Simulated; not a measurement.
## The ZnSe/CdSe superlattice along [001]: levels across the interface

How do the two sides of the ZnSe/CdSe superlattice along [001] line up? Spin–orbit coupling is left out of the bands throughout.

Calculated with an electronic-structure code; DFT, LDA, plane-wave PAW, default files, scalar-relativistic.

Most raw output is cut from this account.

## 1. The structure

The cell holds 16 atoms: 4 Zn, 8 Se and 4 Cd. Its edges and angles: a = 4.258 Å, b = 4.258 Å, c = 23.096 Å, α = 90.0°, β = 90.0°, γ = 90.0°. It derives from ZnSe and CdSe. How the cell was made: superlattice; lower half ZnSe; upper half CdSe; 8 atomic planes a side; in-plane lattice 6.0223 Å as the cubic edge; in-plane lattice (Å): 6.0223. The structure's axis is c.

## 2. Relaxation

Atoms near a foreign or missing neighbour move off the ideal sites, so they are relaxed first.

Contents of input.yaml:

```yaml
crystal:
  lattice:
    - [4.2584139752, 0.0, 0.0]
    - [0.0, 4.2584139752, 0.0]
    - [0.0, 0.0, 23.0960481575]
  atoms:
    - { symbol: Zn, position: [0.0, 0.0, 0.0] }
    - { symbol: Se, position: [0.5, 0.0, 0.057124735] }
    - { symbol: Zn, position: [0.5, 0.5, 0.11424947] }
    - { symbol: Se, position: [0.0, 0.5, 0.171374205] }
    - { symbol: Zn, position: [0.0, 0.0, 0.22849894] }
    - { symbol: Se, position: [0.5, 0.0, 0.285623675] }
    - { symbol: Zn, position: [0.5, 0.5, 0.34274841] }
    - { symbol: Se, position: [0.0, 0.5, 0.399873145] }
    - { symbol: Cd, position: [0.0, 0.0, 0.45699788] }
    - { symbol: Se, position: [0.5, 0.0, 0.524873145] }
    - { symbol: Cd, position: [0.5, 0.5, 0.59274841] }
    - { symbol: Se, position: [0.0, 0.5, 0.660623675] }
    - { symbol: Cd, position: [0.0, 0.0, 0.72849894] }
    - { symbol: Se, position: [0.5, 0.0, 0.796374205] }
    - { symbol: Cd, position: [0.5, 0.5, 0.86424947] }
    - { symbol: Se, position: [0.0, 0.5, 0.932124735] }
kpoints:
  mp_grid: { grid: [6, 6, 1] }
scf:
  occupations: { method: fermi_dirac, width: 0.02 }
  n_extra_bands: 16
hamiltonian:
  xc: lda
  pseudopotentials: { kind: paw }
output:
  forces: true
relax:
  f_tol: 0.03
  max_steps: 40
  cell: { fix: [a, b, angles] }
```

Started as:

```sh
$ dft run input.yaml --threads 3 --pin off --max-ram 8192MiB --backend cpu --events-out ev --progress --plain --runs-dir out
```

Wall time 2 min (3 threads of Intel Xeon at 2.80GHz (Skylake/Cascade Lake), shared host); peak memory 1.6 GiB.

Step by step:

| step | energy less that of the first step (eV) | largest force component (eV/Å) | pressure (GPa) | volume (Å³) |
| --- | --- | --- | --- | --- |
| 1 | 0.0000 | 1.1136 | -3.91 | 418.83 |
| 2 | -0.4691 | 0.1426 | -1.79 | 398.43 |
| 3 | -0.4834 | 0.0325 | -1.67 | 397.22 |
| 4 | -0.4837 | 0.0040 | -1.67 | 397.25 |
| 5* | -0.4797 | 0.0044 | -1.67 | 397.25 |

Relaxation steps marked * repeat the geometry before them on a plane-wave basis chosen anew for their cell, so energy and pressure can jump there.

Forces are held to the 4 operations that the run works with; a distortion that breaks them can't arise in this run.

| cell as run | before | after | change |
| --- | --- | --- | --- |
| a (Å) | 4.258 | 4.258 | +0.0 % |
| b (Å) | 4.258 | 4.258 | +0.0 % |
| c (Å) | 23.096 | 21.906 | -5.2 % |
| volume (Å³/atom) | 26.18 | 24.83 | -5.2 % |

The atoms that moved most (Å, as changes of fractional coordinates times the final cell):

| atom | dx | dy | dz | length |
| --- | --- | --- | --- | --- |
| Se16 | 0.000 | 0.000 | 0.162 | 0.162 |
| Se8 | 0.000 | 0.000 | -0.161 | 0.161 |
| Cd15 | 0.000 | 0.000 | 0.145 | 0.145 |
| Zn7 | 0.000 | 0.000 | -0.143 | 0.143 |
| Se14 | 0.000 | 0.000 | 0.137 | 0.137 |
| Se6 | 0.000 | 0.000 | -0.135 | 0.135 |
| Cd13 | 0.000 | 0.000 | 0.127 | 0.127 |
| Zn5 | 0.000 | 0.000 | -0.126 | 0.126 |

Numbers from this step:

* free energy: -88531.8329 eV
* Fermi energy: 7.567 eV
* gap by band count: 0.5182 eV
* symmetry operations: 4
* pressure: -1.670 GPa

The relaxation ends with a largest force component of 0.0044 eV/Å.

## 3. Bands by layer

The main run: states along the in-plane path, weighed by the side they lie on, with the projected DOS and the planar potential.

Contents of input.yaml:

```yaml
crystal:
  lattice:
    - [4.2584139752, 0.0, 0.0]
    - [0.0, 4.2584139752, 0.0]
    - [0.0, 0.0, 21.9064638764]
  atoms:
    - { symbol: Zn, position: [0.0, 0.0, -0.004248791] }
    - { symbol: Se, position: [0.5, 0.0, 0.0525463268] }
    - { symbol: Zn, position: [0.5, 0.5, 0.109235806] }
    - { symbol: Se, position: [0.0, 0.5, 0.1660147587] }
    - { symbol: Zn, position: [0.0, 0.0, 0.2227477022] }
    - { symbol: Se, position: [0.5, 0.0, 0.2794730894] }
    - { symbol: Zn, position: [0.5, 0.5, 0.3362123454] }
    - { symbol: Se, position: [0.0, 0.5, 0.3925209737] }
    - { symbol: Cd, position: [0.0, 0.0, 0.4610729797] }
    - { symbol: Se, position: [0.5, 0.0, 0.5293957711] }
    - { symbol: Cd, position: [0.5, 0.5, 0.5976809956] }
    - { symbol: Se, position: [0.0, 0.5, 0.6660188017] }
    - { symbol: Cd, position: [0.0, 0.0, 0.7342963943] }
    - { symbol: Se, position: [0.5, 0.0, 0.8026245281] }
    - { symbol: Cd, position: [0.5, 0.5, 0.8708905003] }
    - { symbol: Se, position: [0.0, 0.5, 0.9395008581] }
kpoints:
  mp_grid: { grid: [6, 6, 2] }
scf:
  occupations: { method: fermi_dirac, width: 0.02 }
  n_extra_bands: 20
hamiltonian:
  xc: lda
  pseudopotentials: { kind: paw }
output:
  forces: true
  stress: true
  write_potential: true
  volumetric_format: []
  dos:
    projected: true
    de: 0.05
    e_range: [-30, 12]
    nscf_kmesh: { grid: [10, 10, 2] }
    method: { smearing: { sigma: 0.1, scheme: gaussian } }
  eigenstates:
    kpoints:
      - [0.5, 0.5, 0.0]
      - [0.46428571, 0.46428571, 0.0]
      - [0.42857143, 0.42857143, 0.0]
      - [0.39285714, 0.39285714, 0.0]
      - [0.35714286, 0.35714286, 0.0]
      - [0.32142857, 0.32142857, 0.0]
      # [... 26 more points ...]
      - [0.5, 0.4, 0.0]
      - [0.5, 0.45, 0.0]
    e_range: [-8.0, 6.0]
    unfold:
      supercell_matrix: [[1, 0, 0], [0, 1, 0], [0, 0, 1]]
      layers: { axis: 3, edges: [0.11137, 0.2885, 0.60062, 0.7885] }
```

It took 5.7 min on 3 threads; peak memory 2.8 GiB; 13 min of CPU time.

This step gave:

```yaml
free_energy: -88531.8386 eV
pressure: -1.664 GPa
gap_on_the_k_mesh: 0.5190 eV
zero_of_energy: valence-band maximum
share_of_occupied_states_in_no_projected_shell: 0.011 of the occupied states in the window
```

A(k,E), total over k along the path and E. Zero: valence-band maximum.

Ten even steps from '_' (0.2 eV⁻¹) to '@' (22.5 eV⁻¹), each cell a mean:
```
::..........::::::..____..............::::::----------::..........::::
__..::::....::::::::......................__________..::::::::::::..__
::::..::----::::::::....__________....________________..::::::....::::
------::::::::::::::::::::::::::::....____________......::------------
..........____......::............::................::::..............
__________________....................::::::..........________________
________________________................____........__________________
______________________________________________________________________
______________________________________________________________________
________________________..........____________________________________
______________....::::::::--::--::::::::::::........__________________
__________::--::::::::::::::::::::::::::----====--------::..__________
..::::====--::::::..::::--------::::::....::----------------====--::..
++++==--::::....::::::::::::::::::--::::::............----------==++++
::::::::::::::::::::::..::::::::::..........______________..::::::::::
________....::::........____..____....__....__________________________
......::::::::..........................................::::::::......
......::::::......____________________....::::::::::::::::::::::......
::::......__________________________________......................::::
::::::::::::::::::......................::::::......::::::::::::::::::
@@@@@@@@@@@@@@@@@@@@@@@@@@@@@@@@@@@@@@@@@@@@@@@@@@@@@@@@@@@@@@@@@@@@@@
------------::::::::::::::::::::::::::::::::::::::--------------------
```
Columns: k along the path (Å⁻¹) from 0 to 2.52; rows upwards: E (eV) from -7.44 to 5.84.

A(k,E), ZnSe middle over k along the path and E. Zero: valence-band maximum.

Ten even steps from '_' (0.04 eV⁻¹) to '@' (7.90 eV⁻¹), each cell a mean:
```
......______......____________________............::::................
____....____........__________________________________....__......____
....__....::......______________________________________......____....
..........__......::..............______________________..............
__________________......__________..________________....______________
______________________......................__________________________
__________________________......______________________________________
______________________________________________________________________
______________________________________________________________________
______________________________________________________________________
________________............................__________________________
__________..................................................__________
......::::........__..................__....::::::::::......::::......
::::::....________..........................________..::::......::::::
..................::......::::::........__________________............
____________......____________________________________________________
____________..__........__________....________________________________
____..............____________________....................::::....____
::::......__________________________________......................::::
::::::::::::::::::::::..............::::::::::......::::::::::::::::::
@@@@@@@@@@@@@@@@@@@@@@@@@@@@@@@@@@@@@@@@@@@@@@@@@@@@@@@@@@@@@@@@@@@@@@
........................::::::::::....................................
```
Columns: k along the path (Å⁻¹) from 0 to 2.52; rows upwards: E (eV) from -7.44 to 5.84.

A(k,E), CdSe middle over k along the path and E. Zero: valence-band maximum.

Values in eV⁻¹, 12 rows by 16 columns, each cell a mean:
```
0.41 0.52 0.59 0.95 0.71 0.64 0.65 0.71 0.91 0.90 0.78 0.93 1.03 0.77 0.62 0.41
1.23 1.12 1.21 0.88 0.98 0.73 0.53 0.66 0.50 0.16 0.12 0.15 0.47 0.82 1.01 1.24
0.71 0.71 0.53 0.59 0.48 0.68 0.90 0.74 0.59 0.57 0.62 0.70 0.73 0.76 0.78 0.71
0.08 0.06 0.05 0.06 0.29 0.39 0.38 0.37 0.44 0.44 0.38 0.27 0.12 0.05 0.06 0.08
0.04 0.03 0.04 0.05 0.07 0.18 0.25 0.23 0.10 0.07 0.07 0.06 0.05 0.04 0.03 0.04
0.05 0.06 0.09 0.27 0.62 0.83 1.02 0.95 0.83 0.66 0.52 0.39 0.16 0.08 0.06 0.05
0.32 0.69 1.10 1.18 0.99 1.12 1.17 1.11 1.05 1.18 1.40 1.49 1.53 1.11 0.65 0.32
1.92 1.51 1.07 1.00 1.10 0.87 0.76 0.80 0.81 0.59 0.40 0.43 0.62 1.10 1.56 1.92
0.31 0.49 0.72 0.70 0.52 0.46 0.35 0.43 0.53 0.57 0.44 0.42 0.42 0.41 0.37 0.30
0.96 0.81 0.57 0.40 0.30 0.24 0.22 0.24 0.33 0.56 0.80 0.82 0.82 0.85 0.92 0.96
0.11 0.10 0.09 0.08 0.07 0.06 0.06 0.06 0.07 0.08 0.11 0.12 0.11 0.10 0.10 0.11
1.24 1.16 0.94 0.74 0.61 0.52 0.47 0.52 0.61 0.71 0.85 0.91 0.97 1.08 1.18 1.24
```
Columns: k along the path (Å⁻¹) from 0 to 2.52; rows upwards: E (eV) from -7.44 to 5.84.

Peaks of A(k,E) at the labelled points: for each region the eleven nearest the zero at most, each over 6 % of that point's highest, less those above the energy where the solved bands run out; weight and spread sum the levels within three half widths or 0.3 eV, so near peaks share levels. Peaks of the spectral function, the first 40 of 90 rows:

| point | weight on | E (eV) | A (1/eV) | weight near the peak | rms spread of levels (eV) |
| --- | --- | --- | --- | --- | --- |
| M | total | -7.28 | 9.567 | 9 | 0.192 |
| M | total | -6.5 | 28.41 | 20 | 0.15 |
| M | total | -5.2 | 8.661 | 4 | 0.05 |
| M | total | -4.4 | 9.047 | 4 | 0.022 |
| M | total | -2.7 | 10.84 | 12 | 0.191 |
| M | total | -2.34 | 18.03 | 14 | 0.225 |
| M | total | 2.88 | 4.725 | 2 | 0.002 |
| M | total | 3.84 | 10.59 | 6 | 0.094 |
| M | total | 4.38 | 6.835 | 4 | 0.104 |
| M | total | 5.6 | 8.581 | 4 | 0.02 |
| M | ZnSe middle | -6.52 | 10.01 | 7.228 | 0.16 |
| M | ZnSe middle | -5.2 | 3.176 | 1.546 | 0.05 |
| M | ZnSe middle | -2.74 | 3.018 | 2.11 | 0.194 |
| M | ZnSe middle | -2.34 | 2.156 | 2.46 | 0.256 |
| M | ZnSe middle | -1.9 | 1.949 | 1.348 | 0.174 |
| M | ZnSe middle | 2.88 | 0.641 | 0.267 | 0.002 |
| M | ZnSe middle | 3.88 | 1.73 | 0.899 | 0.085 |
| M | ZnSe middle | 4.56 | 1.418 | 0.704 | 0.087 |
| M | ZnSe middle | 5.6 | 2.388 | 1.123 | 0.019 |
| M | CdSe middle | -7.28 | 3.387 | 3.023 | 0.21 |
| M | CdSe middle | -4.4 | 2.824 | 1.34 | 0.022 |
| M | CdSe middle | -2.32 | 4.45 | 2.667 | 0.151 |
| M | CdSe middle | 2.88 | 1.083 | 0.465 | 0.002 |
| M | CdSe middle | 3.84 | 2.089 | 1.269 | 0.1 |
| M | CdSe middle | 4.36 | 1.461 | 0.724 | 0.093 |
| M | CdSe middle | 5.6 | 0.901 | 0.411 | 0.023 |
| Γ | total | -2.8 | 9.491 | 6 | 0.196 |
| Γ | total | -2.38 | 6.462 | 8 | 0.32 |
| Γ | total | -2.04 | 6.329 | 4 | 0.175 |
| Γ | total | -1.44 | 12.17 | 6 | 0.058 |
| Γ | total | -0.64 | 8.943 | 4 | 0.046 |
| Γ | total | -0.16 | 6.405 | 5 | 0.242 |
| Γ | total | 0.52 | 2.894 | 1 | 0 |
| Γ | total | 2.08 | 7.082 | 4 | 0.11 |
| Γ | total | 2.74 | 4.91 | 4 | 0.291 |
| Γ | total | 3.14 | 4.11 | 4 | 0.286 |
| Γ | total | 3.56 | 6.686 | 6 | 0.25 |
| Γ | ZnSe middle | -3.8 | 1.084 | 0.44 | 0.012 |
| Γ | ZnSe middle | -2.8 | 3.07 | 1.69 | 0.165 |
| Γ | ZnSe middle | -2.4 | 1.21 | 1.922 | 0.274 |

The DOS has structure finer than the step of the table below, so its rows give means over 0.5 eV, whole bins alone (the curve runs from -15.1 to 5.59 eV). Peaks (eV: height): total -12.51: 41.1, -7.71: 75.7, -6.51: 86.4, -1.51: 16.3; Se 4p -6.71: 4.85, -4.41: 9.43, -1.51: 14.5, -1.11: 13.1; Zn 3d -6.51: 83.8; Cd 4d -7.71: 74.1; Se 4s -12.51: 36.6.

* holds the states left over by the projection beside any projected weight of its own, shared among the starred shells. The DOS by E, zero at the valence-band maximum; means over each step; 7 of 9 lines; values in states/eV/cell:

| E (eV) | total | Se 4p | Zn 3d | Cd 4d | Se 4s | Cd 5s | Zn 4s |
| --- | --- | --- | --- | --- | --- | --- | --- |
| -14.0 | 0 | 0 | 0 | 0 | 0 | 0 | 0 |
| -13.5 | 0.479 | 0.00209 | 0.00197 | 8.5e-4 | 0.346 | 0.00811 | 0.119 |
| -13.0 | 6.49 | 0.0379 | 0.0675 | 0.0762 | 5.17 | 0.389 | 0.729 |
| -12.5 | 24.5 | 0.0613 | 0.381 | 0.954 | 21.6 | 0.815 | 0.565 |
| -12.0 | 0.543 | 0.00116 | 0.0185 | 0.0132 | 0.500 | 0.00417 | 0.00343 |
| -11.5 | 0 | 0 | 0 | 0 | 0 | 0 | 0 |
| -11.0 | 0 | 0 | 0 | 0 | 0 | 0 | 0 |
| -10.5 | 0 | 0 | 0 | 0 | 0 | 0 | 0 |
| -10.0 | 0 | 0 | 0 | 0 | 0 | 0 | 0 |
| -9.5 | 0 | 0 | 0 | 0 | 0 | 0 | 0 |
| -9.0 | 0 | 0 | 0 | 0 | 0 | 0 | 0 |
| -8.5 | 0.372 | 0.0234 | 2.5e-4 | 0.347 | 1.4e-4 | 6.0e-4 | 1.1e-4 |
| -8.0 | 51.5 | 2.04 | 0.114 | 49.1 | 0.0911 | 0.122 | 0.0353 |
| -7.5 | 27.0 | 0.357 | 0.152 | 25.8 | 0.550 | 0.154 | 0.0300 |
| -7.0 | 13.9 | 0.902 | 11.8 | 0.984 | 0.0803 | 0.0132 | 0.0959 |
| -6.5 | 63.8 | 1.93 | 61.0 | 0.262 | 0.234 | 0.0504 | 0.316 |
| -6.0 | 3.32 | 0.0393 | 3.14 | 0.0192 | 0.0845 | 0.00607 | 0.0252 |
| -5.5 | 0.243 | 0.141 | 0.0212 | 0.00193 | 0.00281 | 0.00255 | 0.0711 |
| -5.0 | 6.86 | 4.14 | 0.458 | 0.0495 | 0.153 | 0.145 | 1.85 |
| -4.5 | 10.9 | 6.62 | 0.441 | 0.157 | 0.292 | 2.07 | 1.18 |
| -4.0 | 6.65 | 3.95 | 0.275 | 0.205 | 0.341 | 1.31 | 0.465 |
| -3.5 | 3.43 | 2.12 | 0.158 | 0.131 | 0.258 | 0.452 | 0.235 |
| -3.0 | 7.78 | 6.34 | 0.304 | 0.156 | 0.205 | 0.301 | 0.209 |
| -2.5 | 11.5 | 9.86 | 0.311 | 0.264 | 0.146 | 0.230 | 0.194 |
| -2.0 | 14.3 | 12.5 | 0.335 | 0.348 | 0.134 | 0.218 | 0.152 |
| -1.5 | 14.8 | 13.1 | 0.358 | 0.392 | 0.0777 | 0.122 | 0.0897 |
| -1.0 | 12.5 | 11.2 | 0.296 | 0.394 | 0.0466 | 0.0618 | 0.0557 |
| -0.5 | 6.23 | 5.61 | 0.170 | 0.204 | 0.0167 | 0.0181 | 0.0196 |
| 0.0 | 0.827 | 0.753 | 0.0256 | 0.0279 | 0.00154 | 0.00136 | 0.00170 |
| 0.5 | 0.0199 | 3.8e-4 | 0 | 0 | 0.00564 | 0.00805 | 0.00569 |
| 1.0 | 0.0957 | 0.0278 | 5.2e-4 | 6.3e-4 | 0.0165 | 0.0332 | 0.0153 |
| 1.5 | 0.342 | 0.101 | 0.00127 | 0.00212 | 0.0541 | 0.119 | 0.0550 |
| 2.0 | 1.61 | 0.400 | 0.00348 | 0.00362 | 0.161 | 0.434 | 0.376 |
| 2.5 | 4.80 | 1.15 | 0.0106 | 0.00628 | 0.326 | 1.03 | 1.18 |
| 3.0 | 7.19 | 1.56 | 0.0137 | 0.00975 | 0.323 | 1.27 | 1.44 |
| 3.5 | 11.0 | 2.25 | 0.0140 | 0.0176 | 0.321 | 2.28 | 1.53 |
| 4.0 | 8.21 | 1.64 | 0.0111 | 0.0129 | 0.119 | 1.36 | 1.11 |
| 4.5 | 6.80 | 1.28 | 0.00781 | 0.00870 | 0.0582 | 0.861 | 0.819 |
| 5.0 | 9.23 | 1.05 | 0.00843 | 0.0101 | 0.0318 | 0.506 | 0.639 |

[end of part 1 of 2]

[Logs are printed without paths, hosts, clocks, repeated set-up lines and the standing remarks that a program may print on its own settings, such as how far it seeks lower states.]

[Hosts, paths, dates, database ids (printed as entryN), source tags and the programs' standing remarks are cut or masked in the printed files.]

[Maps of the electrostatic potential energy from the program leave out the sawtooth potential of an applied field or a dipole correction, so their vacuum need not be flat; work functions include it.]
